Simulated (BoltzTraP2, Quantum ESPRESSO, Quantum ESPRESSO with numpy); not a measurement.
## Carriers in AlP

Aim: where do the bands of AlP have their extrema, how heavy are electrons and holes, and what Seebeck coefficient follows?

Program: Quantum ESPRESSO 7.5. Level of theory: DFT PBEsol, scalar-relativistic, plane waves, PseudoDojo norm-conserving pseudopotentials. Results are calculated unless marked as measured.

Most raw output is cut from this account.

The database entry behind the starting cell differs from later determinations by our own check (0.1 to 0.3 % short, probably kX units), so it need not match the best structure at ambient conditions.

### Step 1. Set-up

The structure is cubic, space group F-43m (No. 216). Conventional cell: a = 5.451 Å, b = 5.451 Å, c = 5.451 Å, α = 90.00°, β = 90.00°, γ = 90.00°. Al has 4 P at 2.36 Å nearest. Nearest to P lie 4 Al at 2.36 Å. Farther neighbours are not listed.

### Step 2. A first look on a coarse mesh

A cheap first run: it tells metal from semiconductor and sets the mesh and the occupations of what follows.

probe.in

```
&CONTROL
  calculation = 'scf'
  prefix      = 'x'
  outdir      = './tmp'
  pseudo_dir  = './pseudo'
  tprnfor     = .true.
  tstress     = .true.
  verbosity   = 'high'
/
&SYSTEM
  ibrav       = 0
  nat         = 2
  ntyp        = 2
  ecutwfc     = 44.0
  occupations = 'smearing'
  smearing    = 'gaussian'
  degauss     = 0.01
/
&ELECTRONS
  conv_thr         = 1.0d-07
  mixing_beta      = 0.7
  electron_maxstep = 100
/
ATOMIC_SPECIES
 Al     26.9815  Al.upf
 P      30.9738  P.upf
CELL_PARAMETERS angstrom
     0.000000000    2.725500000    2.725500000
     2.725500000    0.000000000    2.725500000
     2.725500000    2.725500000    0.000000000
ATOMIC_POSITIONS crystal
 Al     0.000000000   0.000000000   0.000000000
 P      0.750000000   0.750000000   0.750000000
K_POINTS automatic
 6 6 6 0 0 0
```

The run is started by

```console
$ OMP_NUM_THREADS=1 mpirun -n 8 pw.x -nk 8 -in probe.in > probe.out
```

The job ended after 1.1 s (8 MPI ranks of Arm Neoverse V2, shared host; peak memory 0.08 GiB).

This step gave:

```yaml
free_energy: -252.6037 eV
energy_per_atom: -126.3019 eV
volume_per_atom: 20.25 Å³
pressure: 0.9130 GPa
gap_on_the_ground_state_mesh: 1.422 eV
```

The cell starts near rest (0.9 GPa), and the mesh shows a gap of 1.42 eV.

### Step 3. Ground state

The self-consistent density of the unstrained cell, on which its band runs build.

scf.in, as its differences from probe.in of step 2:

```diff
@@ -7,3 +7,2 @@
   tstress     = .true.
-  verbosity   = 'high'
 /
@@ -14,8 +13,7 @@
   ecutwfc     = 44.0
-  occupations = 'smearing'
-  smearing    = 'gaussian'
-  degauss     = 0.01
+  occupations = 'fixed'
+  nbnd        = 6
 /
 &ELECTRONS
-  conv_thr         = 1.0d-07
+  conv_thr         = 1.0d-12
   mixing_beta      = 0.7
@@ -34,2 +32,2 @@
 K_POINTS automatic
- 6 6 6 0 0 0
+ 8 8 8 0 0 0
```

The run is started by

```console
$ OMP_NUM_THREADS=1 mpirun -n 8 pw.x -nk 8 -in scf.in > scf.out
```

Run time: 1.4 s. Hardware: 8 MPI ranks; peak memory 0.08 GiB; 11 s of CPU time.

This step gave:

```
free energy                  : -252.6121 eV
energy per atom              : -126.3061 eV
pressure                     : 0.874 GPa
gap on the ground-state mesh : 1.426 eV
```

At this level the gap is 1.43 eV on the k-mesh of the self-consistent run, which can miss the band edges.

### Step 4. Band mesh and path

A mesh of 20×20×20 points at fixed density shows where the extrema lie and feeds the interpolation.

nscf.in

```
&CONTROL
  verbosity = 'high'
  calculation = 'nscf'
  prefix      = 'x'
  outdir      = './tmp'
  pseudo_dir  = './pseudo'
/
&SYSTEM
  nbnd = 12
  ibrav       = 0
  nat         = 2
  ntyp        = 2
  ecutwfc     = 44.0
  occupations = 'fixed'
/
&ELECTRONS
  diago_full_acc = .true.
  diago_thr_init = 1.0d-9
  conv_thr         = 1.0d-12
  mixing_beta      = 0.7
  electron_maxstep = 100
/
ATOMIC_SPECIES
 Al     26.9815  Al.upf
 P      30.9738  P.upf
CELL_PARAMETERS angstrom
     0.000000000    2.725500000    2.725500000
     2.725500000    0.000000000    2.725500000
     2.725500000    2.725500000    0.000000000
ATOMIC_POSITIONS crystal
 Al     0.000000000   0.000000000   0.000000000
 P      0.750000000   0.750000000   0.750000000
K_POINTS automatic
 20 20 20 0 0 0
```

The run is started by

```console
$ OMP_NUM_THREADS=1 mpirun -n 8 pw.x -nk 8 -in nscf.in > nscf.out
```

The job ended after 5.5 s (8 MPI ranks; peak memory 0.08 GiB).

This step gave:

```
gap on the band mesh : 1.426 eV
```

### Step 5. Curvature at the band edges

Central differences along 13 directions give the curvature at each extremum. Two step lengths are used, which the caption names.

bands.in, as its differences from nscf.in of step 4:

```diff
@@ -2,3 +2,3 @@
   verbosity = 'high'
-  calculation = 'nscf'
+  calculation = 'bands'
   prefix      = 'x'
@@ -32,3 +32,12 @@
  P      0.750000000   0.750000000   0.750000000
-K_POINTS automatic
- 20 20 20 0 0 0
+K_POINTS crystal
+ 106
+   0.000000000 -0.500000000 -0.500000000 1
+   0.000000000 -0.482648928 -0.482648928 1
+   0.017351072 -0.500000000 -0.482648928 1
+   0.017351072 -0.482648928 -0.500000000 1
+   0.012269061 -0.487730939 -0.475461879 1
+  -0.012269061 -0.487730939 -0.500000000 1
+   0.012269061 -0.475461879 -0.487730939 1
+  -0.012269061 -0.500000000 -0.487730939 1
+      [... 98 more points cut here ...]
```

The run is started by

```console
$ OMP_NUM_THREADS=1 mpirun -n 8 pw.x -nk 8 -in bands.in > bands.out
```

Elapsed: 2.9 s, on 8 MPI ranks; peak memory 0.08 GiB; 23 s of CPU time.

This step gave:

| Property | Result |
| --- | --- |
| gap | 1.426 eV |
| least direct gap at the extrema | 3.215 eV |

Principal masses from central differences at 0.008 and 0.03 1/Å; none where several bands meet, where no mass tensor could be fitted or where the gap at the point is too small for a parabola; 0.04 and 0.08 1/Å away from Γ, where the plane-wave count jumps with k. Band extrema:

```tsv
band	point	k1	k2	k3	valleys in the zone	degeneracy	E - E_VBM (eV)	direct gap there (eV)	m1 (m_e)	m2 (m_e)	m3 (m_e)	DOS mass of one valley (m_e)	conductivity mass (m_e)	non-parabolicity (1/eV)
conduction	X	0	-0.5	-0.5	3	1	1.426	3.562	0.244	0.244	0.752	0.356	0.315	-
valence	Γ	0	0	0	1	3	0	3.215	-	-	-	-	-	-
```

Cartesian directions of the cell. Directional masses, by row:

```tsv
band	point	branch from the edge	offset from the edge (eV)	m along 100 (m_e)	m along 010 (m_e)	m along 001 (m_e)	m along 110 (m_e)	m along 101 (m_e)	m along 011 (m_e)	m along 111 (m_e)
conduction	X	1	0	0.762	0.242	0.242	0.367	0.367	0.247	0.317
valence	Γ	1	0	0.539	0.539	0.539	6.79	6.79	6.79	1.4
valence	Γ	2	0	0.539	0.539	0.539	0.539	0.539	0.539	1.4
valence	Γ	3	0	0.197	0.197	0.197	0.148	0.148	0.148	0.136
```

Band alignment, in eV, zero at the valence-band maximum:

```tsv
	energy (eV)
conduction X	1.43
valence Γ	0.00
valence Γ	0.00
valence Γ	0.00
```

The refined gap is 1.426 eV, within a few meV of the value on the ground-state mesh. The valence top is threefold here, which spin–orbit coupling would split.

### Step 6. Transport from the interpolated bands

The bands are interpolated by star functions and summed on a fine mesh. With rigid bands and one relaxation time τ, the Seebeck coefficient is free of τ and the conductivities scale with it.

This step: DFT PBEsol, scalar-relativistic, plane waves, PseudoDojo norm-conserving pseudopotentials (Quantum ESPRESSO with numpy post-processing).

This step gave:

```yaml
hole_density_of_states_mass_at_300_k: 2.33 m_e, all valleys
electron_density_of_states_mass_at_300_k: 0.759 m_e, all valleys; rough where light
gap_used: 1.426 eV
```

Rigid bands, constant relaxation time; rows that the mesh does not resolve are left out; x, y and z agree. Transport, by row, the first 40 of 48 rows:

```tsv
T (K)	doping (cm^-3, + holes)	mu - E_VBM (eV)	S x (uV/K)	sigma/tau x (1/(Ω m s))	kappa_e/tau x (W/(m K s))	S² sigma/tau x (W/(m K² s))	R_H, B along z (cm³/C)	Lorenz number (1e-8 V²/K²)	conductivity mass (m_e)	minority/majority carriers	mean S with tau ~ 1/DOS (uV/K)
300	-1.00e21	1.839	-27.7	6.54e19	4.75e14	5.03e10	-0.00472	2.42	0.431	1.10e-32	-10.9
300	-3.00e20	1.627	-52.2	2.24e19	1.57e14	6.11e10	-0.0183	2.34	0.377	1.40e-28	-27.1
300	-1.00e20	1.522	-97.2	8.11e18	5.24e13	7.66e10	-0.0567	2.15	0.347	2.40e-26	-62.1
300	-3.00e19	1.457	-174.2	2.54e18	1.49e13	7.69e10	-0.19	1.96	0.333	1.00e-24	-130.6
300	-1.00e19	1.418	-259.8	8.57e17	4.81e12	5.78e10	-0.57	1.87	0.329	1.30e-23	-213.2
300	-3.00e18	1.383	-360.3	2.58e17	1.42e12	3.35e10	-1.9	1.84	0.327	1.70e-22	-312.4
300	-1.00e18	1.354	-454	8.62e16	4.72e11	1.78e10	-5.69	1.82	0.327	1.60e-21	-405.7
300	-1.00e17	1.294	-652	8.63e15	4.71e10	3.67e9	-56.9	1.82	0.327	1.70e-19	-603.5
300	1.00e17	0.1756	802.8	5.32e15	2.59e10	3.43e9	55.1	1.62	0.53	1.70e-19	766.2
300	1.00e18	0.116	604.4	5.32e16	2.59e11	1.94e10	5.5	1.62	0.53	1.70e-21	567.9
300	3.00e18	0.0874	509.8	1.60e17	7.77e11	4.15e10	1.83	1.62	0.53	1.80e-22	473.6
300	1.00e19	0.0557	406.3	5.32e17	2.60e12	8.78e10	0.548	1.63	0.53	1.60e-23	370.8
300	3.00e19	0.0255	312.3	1.59e18	7.89e12	1.55e11	0.181	1.65	0.531	1.70e-24	278.8
300	1.00e20	-0.0119	211.4	5.26e18	2.73e13	2.35e11	0.0531	1.73	0.536	1.20e-25	182
300	3.00e20	-0.0583	126.8	1.52e19	8.91e13	2.45e11	0.0168	1.95	0.556	6.50e-27	100
300	1.00e21	-0.1493	63.9	4.62e19	3.15e14	1.89e11	0.00469	2.27	0.61	5.80e-29	42.3
600	-1.00e21	1.831	-55.4	6.50e19	9.26e14	1.99e11	-0.00467	2.38	0.434	1.10e-16	-23.9
600	-3.00e20	1.614	-100.2	2.19e19	2.87e14	2.20e11	-0.018	2.19	0.386	2.40e-14	-58.5
600	-1.00e20	1.498	-167.1	7.78e18	9.37e13	2.17e11	-0.0559	2.01	0.362	6.80e-13	-118.8
600	-3.00e19	1.412	-258.8	2.40e18	2.74e13	1.61e11	-0.188	1.9	0.352	1.20e-11	-206.7
600	-1.00e19	1.348	-349.8	8.07e17	9.04e12	9.88e10	-0.565	1.87	0.349	1.20e-10	-296.4
600	-3.00e18	1.283	-452.2	2.43e17	2.70e12	4.97e10	-1.88	1.85	0.348	1.50e-9	-398.3
600	-1.00e18	1.225	-546.5	8.10e16	8.99e11	2.42e10	-5.65	1.85	0.348	1.30e-8	-492.5
600	-1.00e17	1.106	-744.8	8.11e15	8.99e10	4.50e9	-56.5	1.85	0.348	1.30e-6	-690.7
600	1.00e17	0.4067	883.6	4.94e15	5.09e10	3.86e9	50.6	1.72	0.571	1.30e-6	846.3
600	1.00e18	0.2875	685.2	4.94e16	5.09e11	2.32e10	5.06	1.72	0.571	1.30e-8	647.9
600	3.00e18	0.2306	590.5	1.48e17	1.53e12	5.17e10	1.69	1.72	0.571	1.50e-9	553.3
600	1.00e19	0.1679	487	4.93e17	5.10e12	1.17e11	0.505	1.72	0.571	1.30e-10	449.8
600	3.00e19	0.1097	392.8	1.48e18	1.54e13	2.28e11	0.168	1.73	0.572	1.40e-11	355.8
600	1.00e20	0.0427	290.8	4.89e18	5.19e13	4.13e11	0.0499	1.77	0.576	1.20e-12	254.3
600	3.00e20	-0.0277	201.6	1.44e19	1.60e14	5.84e11	0.0163	1.86	0.588	1.00e-13	166
600	1.00e21	-0.1361	117.1	4.54e19	5.61e14	6.23e11	0.00464	2.06	0.62	3.70e-15	85.4
900	-1.00e21	1.819	-82.4	6.44e19	1.35e15	4.37e11	-0.0046	2.32	0.438	3.10e-11	-38.9
900	-3.00e20	1.592	-141.4	2.13e19	4.07e14	4.27e11	-0.0175	2.12	0.396	2.00e-9	-89.2
900	-1.00e20	1.458	-217.8	7.45e18	1.33e14	3.54e11	-0.0545	1.99	0.378	3.30e-8	-161.6
900	-3.00e19	1.346	-314.2	2.28e18	3.96e13	2.25e11	-0.184	1.93	0.37	4.60e-7	-256.1
900	-1.00e19	1.256	-406.7	7.65e17	1.31e13	1.27e11	-0.553	1.91	0.368	4.50e-6	-348
900	-3.00e18	1.16	-509.6	2.30e17	3.96e12	5.98e10	-1.85	1.91	0.367	5.10e-5	-450.7
900	-1.00e18	1.075	-603.5	7.68e16	1.39e12	2.80e10	-5.53	2.01	0.367	4.60e-4	-545
900	-1.00e17	0.8991	-748.1	8.22e15	8.70e11	4.60e9	-49.7	11.8	-	0.042	-730.1
```

Mean of the diagonal. Table of Seebeck coefficient by p-type doping:

```tsv
p-type doping (cm^-3)	300 K (μV/K)	600 K (μV/K)	900 K (μV/K)
1.0e17	803	884	801
1.0e18	604	685	735
3.0e18	510	590	642
1.0e19	406	487	538
3.0e19	312	393	444
1.0e20	211	291	342
3.0e20	127	202	250
1.0e21	63.9	117	158
```

The density of states by energy, zero at the valence-band maximum; read off at these points:

energy (eV), density of states (states/eV/cell) and a bar:
```
    -1.50       1.58 #############################
    -1.42       1.66 ##############################
    -1.40       1.49 ###########################
    -1.30       1.54 ############################
    -1.26       1.63 #############################
    -1.20       1.60 #############################
    -1.10       1.51 ###########################
    -1.00       1.44 ##########################
    -0.90       1.50 ###########################
    -0.80       1.55 ############################
    -0.70       1.13 ####################
    -0.60       0.94 #################
    -0.50       0.80 ##############
    -0.40       0.66 ############
    -0.30       0.56 ##########
    -0.20       0.45 ########
    -0.10       0.31 ######
     0.00       0.02 
     0.10       0.00 
     0.20       0.00 
     0.30       0.00 
     0.40       0.00 
     0.50       0.00 
     0.60       0.00 
     0.70       0.00 
     0.80       0.00 
     0.90       0.00 
     1.00       0.00 
     1.10       0.00 
     1.20       0.00 
     1.30       0.00 
     1.40       0.00 
     1.50       0.05 #
     1.60       0.09 ##
     1.70       0.12 ##
     1.80       0.14 ###
     1.90       0.19 ###
     2.00       0.24 ####
     2.10       0.26 #####
     2.20       0.33 ######
     2.30       0.38 #######
     2.40       0.47 ########
     2.50       0.50 #########
     2.60       0.60 ###########
     2.70       0.60 ###########
     2.80       0.75 ##############
     2.90       0.90 ################
```

Settings: bands on 20×20×20 points, 1607 star functions (5 a point), sums on 120×120×120; no shift of the gap.

The thermal density-of-states mass of electrons, 0.76 mₑ, agrees with 0.74 mₑ from the curvature and the valley count.

### Step 7. BoltzTraP2

A public code on the same bands checks the own sums.

This step: DFT PBEsol, scalar-relativistic, plane waves, PseudoDojo norm-conserving pseudopotentials; rigid bands, constant relaxation time (BoltzTraP2 26.3.1).

The run is started by

```console
$ btp2 -vv -n 8 interpolate -m 5 -e -0.1 -E 0.1 x.save
$ btp2 -vv -n 8 integrate interpolation.bt2 300:1000:300
```

Elapsed: 4.7 s, on 8 threads; peak memory 0.45 GiB; 5.5 s of CPU time.

Resolved: 1.6 or more steps of the interpolation mesh to the thermal or Fermi wavevector, and some 400 points in the thermal shell; interpolated between the rows of .condtens and .halltens to the stated doping; x, y and z agree. Transport, by row:

```tsv
T (K)	doping (cm^-3, + holes)	mu - E_VBM (eV)	S x (uV/K)	sigma/tau x (1/(Ω m s))	kappa_e/tau x (W/(m K s))	R_H xyz, B along z (cm³/C)	resolved by the mesh
300	-1.00e21	1.839	-30.8	6.50e19	4.73e14	-0.00478	no
300	-3.00e20	1.629	-57.6	2.26e19	1.56e14	-0.0181	no
300	-1.00e20	1.521	-93	7.94e18	5.18e13	-0.058	no
300	-3.00e19	1.456	-172.6	2.51e18	1.46e13	-0.192	no
300	-1.00e19	1.417	-256.6	8.54e17	4.80e12	-0.571	no
300	-1.00e18	1.353	-449.9	8.70e16	4.72e11	-5.64	no
300	1.00e18	0.1165	603.6	5.31e16	2.59e11	5.53	yes
300	1.00e19	0.0562	405.4	5.31e17	2.62e12	0.551	yes
300	3.00e19	0.0259	311.1	1.59e18	8.00e12	0.183	yes
300	1.00e20	-0.0117	209.8	5.26e18	2.82e13	0.0536	yes
300	3.00e20	-0.0584	129.8	1.52e19	8.97e13	0.0168	no
300	1.00e21	-0.1491	63.9	4.60e19	3.22e14	0.00452	no
600	-1.00e21	1.831	-55.3	6.48e19	9.30e14	-0.00468	yes
600	-3.00e20	1.615	-102.3	2.20e19	2.85e14	-0.0179	yes
600	-1.00e20	1.498	-167.3	7.68e18	9.51e13	-0.0567	no
600	-3.00e19	1.411	-257.8	2.37e18	2.77e13	-0.19	yes
600	-1.00e19	1.347	-348.3	7.99e17	9.15e12	-0.571	yes
600	-1.00e18	1.225	-544.8	8.03e16	9.09e11	-5.71	yes
600	1.00e18	0.2879	684.8	4.95e16	5.07e11	5.05	yes
600	1.00e19	0.1682	486.7	4.94e17	5.10e12	0.504	yes
600	3.00e19	0.11	392.6	1.48e18	1.54e13	0.168	yes
600	1.00e20	0.0429	290.7	4.90e18	5.19e13	0.0497	yes
600	3.00e20	-0.0275	201.4	1.44e19	1.60e14	0.0162	yes
600	1.00e21	-0.136	116.5	4.56e19	5.61e14	0.00461	yes
900	-1.00e21	1.819	-82.3	6.44e19	1.35e15	-0.0046	yes
900	-3.00e20	1.592	-142.3	2.14e19	4.05e14	-0.0175	yes
900	-1.00e20	1.458	-218.5	7.41e18	1.34e14	-0.0548	yes
900	-3.00e19	1.346	-314.4	2.27e18	3.98e13	-0.185	yes
900	-1.00e19	1.256	-406.7	7.60e17	1.32e13	-0.557	yes
900	-1.00e18	1.074	-603.4	7.63e16	1.39e12	-5.57	yes
900	1.00e18	0.479	734.7	4.70e16	8.64e11	4.8	yes
900	1.00e19	0.2999	538.1	4.69e17	7.46e12	0.481	yes
900	3.00e19	0.2136	443.8	1.41e18	2.24e13	0.16	yes
900	1.00e20	0.1163	341.2	4.66e18	7.52e13	0.0477	yes
900	3.00e20	0.0198	250	1.38e19	2.29e14	0.0157	yes
900	1.00e21	-0.1122	158	4.44e19	7.91e14	0.00454	yes
```

Where its mesh resolves the carriers it lies within 3 µV/K of the own sums, in the mean over directions.

### Step 8. What came out

```json
{
 "gap": "1.426 eV, indirect",
 "valence-band maximum": "Γ",
 "conduction-band minimum": "X",
 "electron masses (mₑ)": "0.244, 0.244, 0.752",
 "electron valleys": "3",
 "hole masses along [100], from the top branch down (mₑ)": "0.539, 0.539, 0.197",
 "hole masses along [111], from the top branch down (mₑ)": "1.4, 1.4, 0.136",
 "Seebeck coefficient at 300 K, n-type 1e19 cm⁻³ (x, y, z)": "-260, -260, -260 µV/K",
 "Seebeck coefficient at 300 K, p-type 1e19 cm⁻³ (x, y, z)": "406, 406, 406 µV/K"
}
```

What this shows: AlP has an indirect gap of 1.43 eV at this level, from Γ to X, with conductivity masses of 0.32 mₑ (from the curvature) for electrons and 0.53 mₑ (thermal average) for holes. The conduction valley is strongly anisotropic: its heaviest mass is 3.1 times its lightest. The valence top is 3-fold degenerate, so holes have several branches whose masses depend on direction. At 1e20 cm⁻³ and 300 K the power factor over τ is larger for holes, by a factor of 3.1; equal relaxation times are assumed, which favours heavy bands. BoltzTraP2 and the finer own interpolation differ by 0 µV/K in the median over 27 shared points, 2 at most. Between 1e17 and 1e18 cm⁻³ the Seebeck coefficient of holes falls by 198 µV/K, the (k/e) ln 10 = 198 µV/K a decade of a non-degenerate gas. Semilocal functionals usually give gaps that are too small, and light masses that are too light along with them. Without spin–orbit coupling the valence top is threefold; the coupling would split off one band and change the heavy-hole masses.

[Launcher and loader lines and one remark on files are left out of these logs.]

[Logs are printed without paths, hosts, clocks, repeated set-up lines and the standing remarks that a program may print on its own settings, such as how far it seeks lower states.]

[Hosts, paths, dates, database ids (printed as entryN), source tags and the programs' standing remarks are cut or masked in the printed files.]
